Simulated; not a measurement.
# The complex V_Ga-Bi_N in GaN (F-43m) at charge −3, part 2 of 2

Aim: the structure, spin and electronic states of V_Ga-Bi_N in GaN (F-43m) with charge −3. The model is a cell of 54 host atoms with 1 site emptied and Bi put on another atom's site.

Plane-wave PAW DFT, r2SCAN; relaxation and single points of a defect supercell at fixed charge in a uniform background.

So far: Starting point; Geometry, r2SCAN.

## (3) Levels and charges at this geometry

Level of this step: plane-wave PAW DFT, r2SCAN; single point of a charged defect supercell on the structure relaxed with r2SCAN; PAW set soft_1.

This run also reports how far each state near the gap is spread.

qm3.point/input.yaml reads:

```yaml
crystal:
  checkpoint: "../qm3.relax.run"
  host: checkpoint
total_charge: -3
basis:
  ecutwfc: 500
  xc_grid: 2
hamiltonian:
  xc: r2scan
  pseudopotentials: { kind: paw, paw: { folder: soft_1 } }
kpoints:
  mp_grid: { grid: [2, 2, 2], shift: [0.5, 0.5, 0.5] }
scf:
  occupations: { method: fixed }
  max_iter: 80
output:
  forces: true
  eigenvalues: true
  charged_corrections:
    epsilon: 6.0
    static_epsilon: 10.56
    defect_position: [0.375, 0.541667, 0.708333]
  eigenstates: { localisation: true }
  populations: true
checkpoint:
  read: "../qm3.relax.run"
  write: "../qm3.point.run"
  compress: false
  write_wavefunctions: false
  write_every: 100000
```

On the command line:

```sh
> dft run input.yaml --threads 4 --pin off --max-ram 15073MiB --backend cpu --events-out ev --progress --plain --runs-dir out
```

Numbers of over 12 decimals in the logs are rounded to 6 here.

The program printed:

```text
[...]
crystal.checkpoint: the structure is that of <dir>, a `relax` run, at its step 10: its result, under r2scan at a charge of -3 e; 53 atoms read, 0 with a starting moment; crystal.structure_sha256 for this input is
[...]
Crystal: 53 atoms, lattice volume = 614.353 Å³
Basis set: ecut = 500 eV, 15593 PW (Γ), exchange–correlation on 144×144×144 points (8 copies of the dense FFT grid, shifted against one another)
Bands: 296, of which v1, the nominal top of the filled ones, is band 243 counted from 1 (242 counted from 0)
Symmetry: 1 space group operations
[...]
k-points: 4 of 8 (time reversal used)
[...]
SCF iter   1: F=—  HF=-120957.185413 eV  |F-HF|=—  |Δ(HF+E_count)|=         —  Δρ=1.71e-6  dr2=1.53e-8  dr2_τ=2.40e-9  ethr=9.98e-12  ⟨swp⟩=3.0  Hψ=2927  notcnv=0
[...]
SCF iter   2: F=-120957.185413 eV  HF=-120957.185413 eV  |F-HF|=3.73e-9  |Δ(HF+E_count)|=   5.82e-9  Δρ=1.10e-6  dr2=6.88e-9  dr2_τ=1.57e-10  ethr=3.15e-12  ⟨swp⟩=3.0  Hψ=3138  notcnv=0
SCF 1 converged in 2 iterations: F = -120957.185413 eV  dr2 = 6.88e-9
[...]
SCF converged after 2 iterations
Free energy (F): -120957.185413 eV
[...]
Internal energy: -120957.185413 eV  (E = F + TS)
E sigma→0 (E₀):  -120957.185413 eV
Fermi energy:    11.909767 eV
[...]
--- Forces (eV/Å), atoms counted from 1 ---
  atom   1  Ga     0.00036927     0.00022725    -0.00078816
  atom   2  N     -0.00045478     0.00049015    -0.00032418
  [... 15 atoms left out ...]
  atom  18  N      0.00064804    -0.00005132    -0.00236767
  [... 6 atoms left out ...]
  atom  25  Ga     0.00243866    -0.00263122     0.00310925
  [... 3 atoms left out ...]
  atom  29  Ga     0.00105523    -0.00081580     0.00162640
  atom  30  Bi     0.01179269    -0.00271960    -0.01397578
  [... 2 atoms left out ...]
  atom  33  Ga    -0.00455795    -0.00441852    -0.00495555
  atom  34  N      0.00057315    -0.00054927     0.00036096
  atom  35  N     -0.00140010    -0.00041298    -0.00122328
  [... 10 atoms left out ...]
  atom  46  Ga    -0.00219497     0.00207997    -0.00104603
  [... 3 atoms left out ...]
  atom  50  Ga    -0.00596948     0.00249939     0.00650943
  [... 1 atom left out ...]
  atom  52  Ga    -0.00075480     0.00512897     0.00555149
  [... 1 atom left out ...]
  max |Σ_I F_I| component: 1.23e-3 eV/Å
--- Charged-cell corrections in eV (Makov–Payne, q = -3.000 e, ε = 6.000 of the electrons, 10.560 with the ions) ---
[...]
E_corr1          = +3.669272  (monopole, q²α_M/2εL)
  F Makov-Payne    = n/a  (the rows are of the electrons' constant alone; dft place-levels tells what screens the charge)
[...]
--- Band table (eV) ---
[...]
[... further k-points left out ...]
--- Löwdin populations: 53 sites ---
  site symbol       q [e]
     0     Ga     12.2013
     1      N      5.8338
  [... 15 atoms left out ...]
    17      N      5.9145
  [... 6 atoms left out ...]
    24     Ga     12.5964
  [... 3 atoms left out ...]
    28     Ga     12.5987
    29     Bi     14.4681
  [... 2 atoms left out ...]
    32     Ga     12.2173
    33      N      5.9146
    34      N      5.9096
  [... 10 atoms left out ...]
    45     Ga     12.5962
  [... 3 atoms left out ...]
    49     Ga     12.2179
  [... 1 atom left out ...]
    51     Ga     12.2173
  [... 1 atom left out ...]
  spilling = 0.001948 (of n_electrons = 486.000000)
```

The job ended after 41 s (4 threads of Arm Neoverse V2, shared host; peak memory 4.3 GiB; 2.7 min of CPU time).

States next to the filling edge at the first k-point, on the run's own zero (eigenstates.tsv). The participation number counts the atoms that a state is spread over, of 53; bands count from 0.

```tsv
spin	band	energy (eV)	occupation	participation	largest share on	share
both	237	9.337	2.00	28.4	N12	0.06
both	238	9.453	2.00	23.3	N35	0.14
both	239	9.706	2.00	9.4	N18	0.20
both	240	11.400	2.00	10.5	Bi30	0.17
both	241	11.878	2.00	10.4	Bi30	0.20
both	242	11.910	2.00	10.4	Bi30	0.16
both	243	12.684	0.00	50.5	N35	0.03
both	244	14.125	0.00	43.4	Ga29	0.05
both	245	14.133	0.00	44.8	Ga46	0.05
both	246	14.286	0.00	46.0	Ga3	0.04
both	247	14.309	0.00	48.8	Ga36	0.03
```

Under r2SCAN at the first k-point of a 2×2×2 shifted mesh, the highest filled state is spread over 10 of 53 atoms, and the lowest empty one, 0.77 eV above it, is spread over 50 of 53 atoms.

Valence electrons by atom (Löwdin), nearest atoms first, with the excess over far atoms of the same element, which can also hold differences between inequivalent host sites (the log counts sites from 0):

```tsv
atom	distance from the centre (Å)	electrons	excess
Bi30	0.21	14.468	-
Ga29	2.43	12.599	0.394
Ga46	2.43	12.596	0.391
Ga25	2.43	12.596	0.392
N35	2.69	5.910	0.074
N34	2.70	5.915	0.079
N18	2.70	5.915	0.079
Ga50	3.31	12.218	0.013
```

From the caveats of place-levels on the r2SCAN run of this state at a 2×2×2 shifted mesh, each cut to its opening words:

- charge −3: it parts from the run at its places by a charge that spreads by about 1.5 Å along one vector (1.3 Å or more is wide), by its potential at epsilon 6, taken for [...]
- charge −3: a band-filling correction moves a carrier to the host's band edge, which changes its energy by -1.646 eV
- charge −3: its alignment with the host at atomic sites is doubtful: the mean over the far sites moves by +0.0793 eV from their farther parts to their nearer, more than [...]
- charge −3: its displacements don't fall off away from the defect: farther atoms stand 0.014 Å off the host's places

## (4) What came out

| Item | Value |
| --- | --- |
| charge | −3 |
| total moment | none, the run has no spin polarisation |
| energy gained in the first finished relaxation of this state as set up | 15.21 eV, from the randomly displaced start |
| largest displacement from the ideal sites | 1.19 Å |
| atoms nearest to the centre | Bi 0.21, Ga 2.43, Ga 2.43, Ga 2.43, N 2.69, N 2.70, N 2.70 Å |
| highest filled state at the first k-point | spread over 10 of 53 atoms |
| lowest empty state at the first k-point | 0.77 eV above it, spread over 50 of 53 atoms |

What this shows: At charge −3 the cell relaxes by 15.21 eV from its start (a figure that depends in part on that start) in its first finished relaxation; after the last one (r2SCAN) atoms stand up to 1.19 Å from the ideal sites; at the first k-point the highest filled state is spread over 10 of 53 atoms and the lowest empty one lies 0.77 eV above it. place-levels (r2SCAN) holds charge −3 at 0 μB (lowest) and 2 μB (1.16 eV over the lowest), and puts (−2/−3) at 2.17 eV (with band filling) (no change of the lowest state) above the valence top, with a gap of 2.17 eV. The energy fell by 15.208 eV from the randomly displaced start; against the sites as typed, Bi30 ends farthest off, by 1.19 Å, once the mean shift is taken out. Against a neutral run at the same places, place-levels reads the difference in charge as wide (1.54 Å where it is widest against the cell, wide from 1.35 Å); the carrier so read can be that of either run. Under r2SCAN at a 2×2×2 shifted mesh, the place-levels run that reads this state adds a band-filling term of -1.65 eV, which it does where it finds carriers beyond a band edge of the host. What this leaves open: r2SCAN makes the gap too small and tends to spread out bound carriers; spin–orbit coupling, which can matter with heavy atoms, is left out.

[Logs are printed without paths, hosts, clocks, repeated set-up lines and the standing remarks that a program may print on its own settings, such as how far it seeks lower states.]

[Hosts, paths, dates, database ids (printed as entryN), source tags and the programs' standing remarks are cut or masked in the printed files.]

[A defect's name tells the site on which it was built; relaxed atoms can leave that site.]

[For some hosts the program warned that the k-mesh of the response run may be too coarse for force constants and the static dielectric constant; such warnings are not shown here.]
